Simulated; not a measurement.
# Calculated records

KSn (I4_1/acd) as a reference phase. Symmetry: I4_1/acd, No. 142, tetragonal system. The conventional cell has a = 11.280 Å, b = 11.280 Å, c = 18.519 Å, α = 90.00°, β = 90.00°, γ = 90.00°. Nearest to K lie 8 Sn at 3.73 to 3.78 Å and 4 K at 3.85 to 3.99 Å. K has 6 Sn at 3.64 to 3.78 Å and 5 K at 3.85 to 3.99 Å nearest. Sn has 3 Sn at 2.96 to 2.97 Å and 7 K at 3.64 to 3.78 Å nearest. Farther neighbours are not listed. The calculation used plane-wave PAW DFT, PBEsol; relaxation of a reference phase for chemical potentials; PAW set soft_1, with cutoff 420 eV, 4×4×4 k-mesh, smearing width 0.01 eV, PAW set soft 1. The formation energy from K (bcc) and Sn (alpha-Sn (diamond)) is -0.314 eV/atom, the volume per atom, start and end is 38.40 and 36.82 Å³ and the cell vectors at the end, lengths are 12.221, 12.221, 12.221 Å. It took 1 run, 5.1 min in all on 4 threads of Arm Neoverse V2, shared host (the runs of this entry). The cell shrank by 4.1 % in volume. First to last step the energy falls by 0.102 eV, across changes of basis; the largest move, 0.031 Å, is that of Sn18 and 15 other atoms alike.

[Hosts, paths, dates, database ids (printed as entryN), source tags and the programs' standing remarks are cut or masked in the printed files.]
